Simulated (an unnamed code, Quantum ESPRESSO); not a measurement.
# CsI (Pm-3m): phonons by linear response, part 2 of 4

Wanted: phonon bands, density of states and zone-centre response of CsI (Pm-3m).

Quantum ESPRESSO 7.5; DFT PBEsol, scalar-relativistic, plane waves, PseudoDojo norm-conserving pseudopotentials.

So far. Step 2 (A first look): A gap of 3.7 eV opens on this mesh, so the crystal is taken as an insulator; the start stands at -0.45 GPa. Step 4 (Ground state): The cell stands at -0.001 GPa, close enough for phonons. The relaxed cell has a = 4.508 Å (conventional setting).

## Step 5: Linear response on the mesh

Linear response treats each wavevector in the unit cell, with no supercell; the 2×2×2 mesh fixes the range of the force constants to be had.

Input file ph.in:

```
phonons
 &inputph
    prefix='x',
    outdir='./tmp',
    fildyn='x.dyn',
    tr2_ph=1.0d-18,
    epsil=.true.,
    ldisp=.true.,
    nq1=2,
    nq2=2,
    nq3=2,
 /
```

On the command line:

```bash
$ OMP_NUM_THREADS=1 mpirun -n 2 ph.x -nk 2 -in ph.in > ph.out
```

Numbers of over 12 decimals in the logs are rounded to 6 here.

The program printed:

```text
[banners, grids, parts of the stress and lines that vanish by symmetry left out]
[banner, memory and clock lines left out]
Program PHONON v.7.5

     ./tmp/x.save/

     IMPORTANT: XC functional enforced from input :
     Exchange-correlation= PBESOL
                           (   1   4  10   8   0   0   0)
     Any further DFT definition will be discarded
     Please, verify this is what you really want

     G-vector sticks info

     Reading collected, re-writing distributed wavefunctions in ./tmp/

     Dynamical matrices for ( 2, 2, 2)  uniform grid of q-points
     (   4 q-points):
       N         xq(1)         xq(2)         xq(3)
       1   0.000000000   0.000000000   0.000000000
       2   0.000000000   0.000000000  -0.500000000
[...]
Number and degeneracy of irreps per q-point
       N         xq(1)         xq(2)         xq(3)   N irreps
       1   0.000000000   0.000000000   0.000000000       2
        3   3
       2   0.000000000   0.000000000  -0.500000000       4
[...]
3   0.000000000  -0.500000000  -0.500000000       4
[...]
4  -0.500000000  -0.500000000  -0.500000000       2
        3   3

     Calculation of q =    0.0000000   0.0000000   0.0000000

     phonons

     bravais-lattice index     =            1
     lattice parameter (alat)  =       8.5187  a.u.
     unit-cell volume          =     618.1895 (a.u.)^3
     number of atoms/cell      =            2
     number of atomic types    =            2
     kinetic-energy cut-off    =      70.0000  Ry
     charge density cut-off    =     280.0000  Ry
     convergence threshold     =      1.0E-18
     beta                      =       0.7000
     number of iterations used =            4
     Exchange-correlation= PBESOL
                           (   1   4  10   8   0   0   0)

     celldm(1)=    8.51871  celldm(2)=    0.00000  celldm(3)=    0.00000
     celldm(4)=    0.00000  celldm(5)=    0.00000  celldm(6)=    0.00000

     crystal axes: (cart. coord. in units of alat)
               a(1) = (  1.0000  0.0000  0.0000 )
               a(2) = (  0.0000  1.0000  0.0000 )
               a(3) = (  0.0000  0.0000  1.0000 )

     reciprocal axes: (cart. coord. in units 2 pi/alat)
               b(1) = (  1.0000  0.0000  0.0000 )
               b(2) = (  0.0000  1.0000  0.0000 )
               b(3) = (  0.0000  0.0000  1.0000 )

     Atoms inside the unit cell:

     Cartesian axes

     site n.  atom      mass           positions (alat units)
        1  Cs    132.9055   tau(    1) = (    0.00000    0.00000    0.00000  )
        2  I     126.9045   tau(    2) = (    0.50000    0.50000    0.50000  )

     Computing dynamical matrix for
                    q = (   0.0000000   0.0000000   0.0000000 )

     49 Sym.Ops. (with q -> -q+G )

     G cutoff =  514.6904  (  48885 G-vectors)     FFT grid: ( 45, 45, 45)
     number of k points=    10

     PseudoPot. # 1 for Cs read from file:
     ./pseudo/Cs.upf
     Pseudo is Norm-conserving + core correction, Zval =  9.0

     PseudoPot. # 2 for I  read from file:
     ./pseudo/I.upf
     Pseudo is Norm-conserving + core correction, Zval =  7.0

     Mode symmetry, O_h (m-3m)  point group:

     Electric field:
     Dielectric constant
     Born effective charges in two ways

     Atomic displacements:
     There are    2 irreducible representations

     Representation     1      3 modes -  To be done

     Representation     2      3 modes -  To be done

     Alpha used in Ewald sum =   2.8000

     Electric Fields Calculation

      iter #   1   av.it.:   6.0
      thresh= 1.000E-02 alpha_mix =  0.700 |ddv_scf|^2 =  2.073E-07

      [... iterations left out ...]
      iter #   9   av.it.:  12.1
      thresh= 1.561E-10 alpha_mix =  0.700 |ddv_scf|^2 =  4.735E-20

     End of electric fields calculation

          Dielectric constant in cartesian axis

          (       3.589717203       0.000000000       0.000000000 )
          (       0.000000000       3.589717203       0.000000000 )
          (       0.000000000       0.000000000       3.589717203 )

          Effective charges (d Force / dE) in cartesian axis without acoustic sum rule applied (asr)

           atom    1  Cs    Mean Z*:        1.32411
      Ex  (        1.32411        0.00000        0.00000 )
      Ey  (        0.00000        1.32411        0.00000 )
      Ez  (        0.00000        0.00000        1.32411 )
           atom    2  I     Mean Z*:       -1.38365
      Ex  (       -1.38365        0.00000        0.00000 )
      Ey  (        0.00000       -1.38365        0.00000 )
      Ez  (        0.00000        0.00000       -1.38365 )

          Effective charges Sum: Mean:       -0.05954
             -0.05954        0.00000        0.00000
              0.00000       -0.05954        0.00000
              0.00000        0.00000       -0.05954

          Effective charges (d Force / dE) in cartesian axis with asr applied:
           atom    1  Cs    Mean Z*:        1.35388
      E*x (        1.35388        0.00000        0.00000 )
      E*y (        0.00000        1.35388        0.00000 )
      E*z (        0.00000        0.00000        1.35388 )
           atom    2  I     Mean Z*:       -1.35388
      E*x (       -1.35388        0.00000        0.00000 )
      E*y (        0.00000       -1.35388        0.00000 )
      E*z (        0.00000        0.00000       -1.35388 )

     Representation #   1 modes #   1   2   3

     Self-consistent Calculation

[...]
[... iterations left out ...]
[...]
End of self-consistent calculation

     Convergence has been achieved

     Representation #   2 modes #   4   5   6

     Self-consistent Calculation

[...]
End of self-consistent calculation

     Convergence has been achieved

     Number of q in the star =    1
     List of q in the star:
[...]
Dielectric constant in cartesian axis

          (       3.589717203       0.000000000       0.000000000 )
          (       0.000000000       3.589717203       0.000000000 )
          (       0.000000000       0.000000000       3.589717203 )

          Effective charges (d Force / dE) in cartesian axis without acoustic sum rule applied (asr)

           atom    1  Cs    Mean Z*:        1.32411
      Ex  (        1.32411        0.00000        0.00000 )
      Ey  (        0.00000        1.32411        0.00000 )
      Ez  (        0.00000        0.00000        1.32411 )
           atom    2  I     Mean Z*:       -1.38365
      Ex  (       -1.38365        0.00000        0.00000 )
      Ey  (        0.00000       -1.38365        0.00000 )
      Ez  (        0.00000        0.00000       -1.38365 )

          Effective charges Sum: Mean:       -0.05954
             -0.05954        0.00000        0.00000
              0.00000       -0.05954        0.00000
              0.00000        0.00000       -0.05954

          Effective charges (d Force / dE) in cartesian axis with asr applied:
           atom    1  Cs    Mean Z*:        1.35388
      E*x (        1.35388        0.00000        0.00000 )
      E*y (        0.00000        1.35388        0.00000 )
      E*z (        0.00000        0.00000        1.35388 )
           atom    2  I     Mean Z*:       -1.35388
      E*x (       -1.35388        0.00000        0.00000 )
      E*y (        0.00000       -1.35388        0.00000 )
      E*z (        0.00000        0.00000       -1.35388 )

          Effective charges (d P / du) in cartesian axis

           atom      1Cs
      Px  (        1.32411        0.00000        0.00000 )
      Py  (        0.00000        1.32411        0.00000 )
      Pz  (        0.00000        0.00000        1.32411 )
           atom      2I
      Px  (       -1.38366        0.00000        0.00000 )
      Py  (        0.00000       -1.38366        0.00000 )
      Pz  (        0.00000        0.00000       -1.38366 )

     Diagonalizing the dynamical matrix

     q = (    0.000000000   0.000000000   0.000000000 )

 **************************************************************************
     freq (    1) =      -0.052288 [THz] =      -1.744149 [cm-1]
     freq (    2) =      -0.052288 [THz] =      -1.744149 [cm-1]
     freq (    3) =      -0.052288 [THz] =      -1.744149 [cm-1]
     freq (    4) =       1.733071 [THz] =      57.809026 [cm-1]
     freq (    5) =       1.733071 [THz] =      57.809026 [cm-1]
     freq (    6) =       1.733071 [THz] =      57.809026 [cm-1]
 **************************************************************************

     Mode symmetry, O_h (m-3m)  point group:

     freq (   1-   3) =         -1.7  [cm-1]   --> T_1u G_15  G_4- I
     freq (   4-   6) =         57.8  [cm-1]   --> T_1u G_15  G_4- I

     Calculation of q =    0.0000000   0.0000000  -0.5000000
     [... set-up and bands at k+q left out ...]

     Mode symmetry, D_4h(4/mmm) point group:

     Atomic displacements:
     There are    4 irreducible representations

[...]
Message from routine init_vloc:
     Interpolation table for Vloc re-allocated

     Alpha used in Ewald sum =   2.8000

     Representation #   1 mode #   1

[...]
Convergence has been achieved

     Representation #   2 modes #   2   3

[...]
Convergence has been achieved

     Representation #   3 mode #   4

[...]
Convergence has been achieved

     Representation #   4 modes #   5   6

[...]
Convergence has been achieved

     Number of q in the star =    3
     List of q in the star:
[...]
Diagonalizing the dynamical matrix

     q = (    0.000000000   0.000000000  -0.500000000 )

[...]
freq (    1) =       1.137071 [THz] =      37.928604 [cm-1]
     freq (    2) =       1.137071 [THz] =      37.928604 [cm-1]
     freq (    3) =       1.298404 [THz] =      43.310101 [cm-1]
     freq (    4) =       1.298404 [THz] =      43.310101 [cm-1]
     freq (    5) =       2.014733 [THz] =      67.204257 [cm-1]
     freq (    6) =       2.044379 [THz] =      68.193155 [cm-1]
[...]
Mode symmetry, D_4h(4/mmm) point group:

     freq (   1-   2) =         37.9  [cm-1]   --> E_u  X_5' M_5'
     freq (   3-   4) =         43.3  [cm-1]   --> E_g  X_5  M_5
     freq (   5-   5) =         67.2  [cm-1]   --> A_1g X_1  M_1
     freq (   6-   6) =         68.2  [cm-1]   --> A_2u X_4' M_4'

     Calculation of q =    0.0000000  -0.5000000  -0.5000000
     [... set-up and bands at k+q left out ...]

     Mode symmetry, D_4h(4/mmm) point group:

     Atomic displacements:
     There are    4 irreducible representations

[...]
Alpha used in Ewald sum =   2.8000

     Representation #   1 mode #   1

[...]
Convergence has been achieved

     Representation #   2 mode #   2

[...]
Convergence has been achieved

     Representation #   3 modes #   3   4

[...]
Convergence has been achieved

     Representation #   4 modes #   5   6

[...]
Convergence has been achieved

     Number of q in the star =    3
     List of q in the star:
[...]
3  -0.500000000   0.000000000  -0.500000000

     Diagonalizing the dynamical matrix

     q = (    0.000000000  -0.500000000  -0.500000000 )

[...]
freq (    1) =       1.057857 [THz] =      35.286298 [cm-1]
     freq (    2) =       1.179908 [THz] =      39.357496 [cm-1]
     freq (    3) =       1.215003 [THz] =      40.528125 [cm-1]
     freq (    4) =       1.215003 [THz] =      40.528125 [cm-1]
     freq (    5) =       1.986174 [THz] =      66.251633 [cm-1]
     freq (    6) =       1.986174 [THz] =      66.251633 [cm-1]
[...]
Mode symmetry, D_4h(4/mmm) point group:

     freq (   1-   1) =         35.3  [cm-1]   --> A_2u X_4' M_4'
     freq (   2-   2) =         39.4  [cm-1]   --> B_1u X_2' M_2'
     freq (   3-   4) =         40.5  [cm-1]   --> E_u  X_5' M_5'
     freq (   5-   6) =         66.3  [cm-1]   --> E_u  X_5' M_5'

     Calculation of q =   -0.5000000  -0.5000000  -0.5000000
     [... set-up and bands at k+q left out ...]

     Mode symmetry, O_h (m-3m)  point group:

     Atomic displacements:
     There are    2 irreducible representations

     Representation     1      3 modes -  To be done

     Representation     2      3 modes -  To be done

     Alpha used in Ewald sum =   2.8000

     Representation #   1 modes #   1   2   3

     Self-consistent Calculation

[...]
[... iterations left out ...]
[...]
End of self-consistent calculation

     Convergence has been achieved

     Representation #   2 modes #   4   5   6

     Self-consistent Calculation

      iter #   1   av.it.:   5.4
      thresh= 1.000E-02 alpha_mix =  0.700 |ddv_scf|^2 =  3.409E-07

      [... iterations left out ...]
      iter #   8   av.it.:  11.2
      thresh= 2.524E-10 alpha_mix =  0.700 |ddv_scf|^2 =  7.768E-20

     End of self-consistent calculation

     Convergence has been achieved

     Number of q in the star =    1
     List of q in the star:
          1  -0.500000000  -0.500000000  -0.500000000

     Diagonalizing the dynamical matrix

     q = (   -0.500000000  -0.500000000  -0.500000000 )

 **************************************************************************
     freq (    1) =       1.547993 [THz] =      51.635492 [cm-1]
     freq (    2) =       1.547993 [THz] =      51.635492 [cm-1]
     freq (    3) =       1.547993 [THz] =      51.635492 [cm-1]
     freq (    4) =       1.742734 [THz] =      58.131339 [cm-1]
     freq (    5) =       1.742734 [THz] =      58.131339 [cm-1]
     freq (    6) =       1.742734 [THz] =      58.131339 [cm-1]
 **************************************************************************

     Mode symmetry, O_h (m-3m)  point group:

     freq (   1-   3) =         51.6  [cm-1]   --> T_1u G_15  G_4-
     freq (   4-   6) =         58.1  [cm-1]   --> T_2g G_25' G_5+
```

Read from the output:

* miss of the charge sum rule: 0.05954 e
* largest acoustic frequency at the zone centre before the sum rule: -1.74 cm⁻¹
* highest optical zone-centre mode (no LO-TO term): 57.81 cm⁻¹
* lowest optical zone-centre mode: 57.81 cm⁻¹
* mean high-frequency dielectric constant: 3.590
* largest Born charge in size (third of the trace): 1.384 e
* lowest mode on the q mesh (acoustic ones at the zone centre apart): 35.29 cm⁻¹

Frequencies (cm⁻¹) at each irreducible wavevector; negative means imaginary. Frequencies by wavevector:

| q (fractions) | star | mode 1 | mode 2 | mode 3 | mode 4 | mode 5 | mode 6 |
| --- | --- | --- | --- | --- | --- | --- | --- |
| 0 0 0 | 1 | -1.74 | -1.74 | -1.74 | 57.81 | 57.81 | 57.81 |
| 0 0 -0.5 | 3 | 37.93 | 37.93 | 43.31 | 43.31 | 67.2 | 68.19 |
| 0 -0.5 -0.5 | 3 | 35.29 | 39.36 | 40.53 | 40.53 | 66.25 | 66.25 |
| -0.5 -0.5 -0.5 | 1 | 51.64 | 51.64 | 51.64 | 58.13 | 58.13 | 58.13 |

Born charge (rows field, columns displacement), before the sum rule (e), principal values of the symmetric part by kind of site:

| atom | atoms with these values | low | middle | high | mean |
| --- | --- | --- | --- | --- | --- |
| Cs1 | 1 | 1.32 | 1.32 | 1.32 | 1.32 |
| I2 | 1 | -1.38 | -1.38 | -1.38 | -1.38 |

In full for I2:

```
-1.38  0.00  0.00
 0.00 -1.38  0.00
 0.00  0.00 -1.38
```

High-frequency dielectric tensor:

```
3.59 0.00 0.00
0.00 3.59 0.00
0.00 0.00 3.59
```

The acoustic modes at Γ come out as far as 1.7 cm⁻¹ from zero, where they should vanish, a small numerical error; the Born charges miss their sum rule by 0.060 e, too much: mesh or cutoff is short for the field response.

## Step 6: Fourier transform to real space

The dynamical matrices of the mesh are Fourier-transformed to force constants in real space, after the long-range dipole part is taken out.

Input file q2r.in:

```
 &input
    fildyn='x.dyn',
    zasr='simple',
    flfrc='x.fc',
 /
```

On the command line:

```bash
$ q2r.x < q2r.in > q2r.out
```

The program printed:

```text
[banners, grids, parts of the stress and lines that vanish by symmetry left out]
[banner, memory and clock lines left out]
Program Q2R v.7.5

  reading grid info from file x.dyn0

  reading force constants from file x.dyn1
 macroscopic fields = T
   3.58972   0.00000   0.00000
   0.00000   3.58972   0.00000
[...]
na=            1
[...]
na=            2
[...]
0.00000  -1.38365   0.00000
   0.00000   0.00000  -1.38365
  alpha Ewald:    1.838180
  nqs=            1
 q=   0.00000000  0.00000000  0.00000000
  reading force constants from file x.dyn2
  alpha Ewald:    1.838180
  nqs=            3
 q=   0.00000000  0.00000000 -0.50000000
[...]
reading force constants from file x.dyn3
  alpha Ewald:    1.838180
  nqs=            3
[...]
q=  -0.50000000  0.00000000 -0.50000000
  reading force constants from file x.dyn4
  alpha Ewald:    1.838180
  nqs=            1
 q=  -0.50000000 -0.50000000 -0.50000000

      q-space grid ok, #points =    8

      fft-check success (sum of imaginary terms < 10^-12)
```

## Step 7: Interpolated phonon bands

From the force constants any wavevector is cheap; points of the mesh come back as solved, but for the sum rule and, in polar crystals, the LO-TO term at Γ; the rest is interpolation.

Input file matdyn.in:

```
 &input
    asr='simple',
    flfrc='x.fc',
    flfrq='x.freq',
    flvec='x.modes',
    q_in_band_form=.true.,
    q_in_cryst_coord=.true.,
 /
8
  0.0000000   0.0000000   0.0000000  12  ! GAMMA
  0.0000000   0.5000000   0.0000000  12  ! X
  0.5000000   0.5000000   0.0000000  12  ! M
  0.0000000   0.0000000   0.0000000  12  ! GAMMA
  0.5000000   0.5000000   0.5000000  12  ! R
  0.0000000   0.5000000   0.0000000   1  ! X
  0.5000000   0.5000000   0.5000000  12  ! R
  0.5000000   0.5000000   0.0000000   1  ! M
```

On the command line:

```bash
$ matdyn.x -in matdyn.in > matdyn.out
```

The program printed:

```text
[banner, memory and clock lines left out]
Program MATDYN v.7.5

 mass for atomic type   1 not given; uses mass from file x.fc
 mass for atomic type   2 not given; uses mass from file x.fc
```

Read from the output:

| Item | Value |
| --- | --- |
| lowest frequency on the path | 0 cm⁻¹ |

Matdyn.x, sum rule simple. Phonon branches along the path, in cm⁻¹:

| point | branch 1 | branch 2 | branch 3 | branch 4 | branch 5 | branch 6 |
| --- | --- | --- | --- | --- | --- | --- |
| Γ | 0 | 0 | 0 | 58 | 58 | 87 |
| halfway | 22 | 22 | 39 | 54 | 54 | 83 |
| X | 38 | 38 | 43 | 43 | 67 | 68 |
| halfway | 37 | 41 | 43 | 47 | 64 | 64 |
| M | 35 | 39 | 41 | 41 | 66 | 66 |
| halfway | 27 | 29 | 49 | 50 | 63 | 69 |
| Γ | 0 | 0 | 0 | 58 | 58 | 87 |
| halfway | 34 | 34 | 54 | 58 | 58 | 60 |
| R | 52 | 52 | 52 | 58 | 58 | 58 |
| halfway | 42 | 44 | 45 | 49 | 62 | 63 |
| X | 38 | 38 | 43 | 43 | 67 | 68 |
| jump to R | 52 | 52 | 52 | 58 | 58 | 58 |
| halfway | 44 | 44 | 44 | 50 | 64 | 64 |
| M | 35 | 39 | 41 | 41 | 66 | 66 |

The phonon branches as a text plot (rows in cm⁻¹):

```
     85 |***                    ****
     82 |   **                 *    *
     78 |     *               *      *
     74 |                    *        *
     71 |      *
     67 |       ***   *****            *               ***     **
     63 |      *   ***   *****                    *****     ***
     60 |                  *  ****  ****************      **
     56 |***  *            *   *****            **        **
     53 |   **              ***         **    **  **      * *
     49 |     *           *            *  * *** *** **     * *
     45 |    * * *****   * **              *     ********   ***
     42 |       ***********  *        *   *        **** **    ***
     38 |   *  ****** *****              *             ***     **
     34 |            *******  *         *                       *
     31 |     *            **        * *
     27 |  *                   *
     24 |   **               *      * *
     20 |                     * *    *
     16 |  *                   *
     13 | *                     *  **
      9 | *                     **
      5 |*                       * *
      2 |                         *
         Γ      X      M          Γ            R        X|R     M
```

All branches are real along the path.

[end of part 2 of 4]

[Host names and launcher messages were left out of these logs when they were recorded.]

[Logs are printed without paths, hosts, clocks, repeated set-up lines and the standing remarks that a program may print on its own settings, such as how far it seeks lower states.]

[Hosts, paths, dates, database ids (printed as entryN), source tags and the programs' standing remarks are cut or masked in the printed files.]
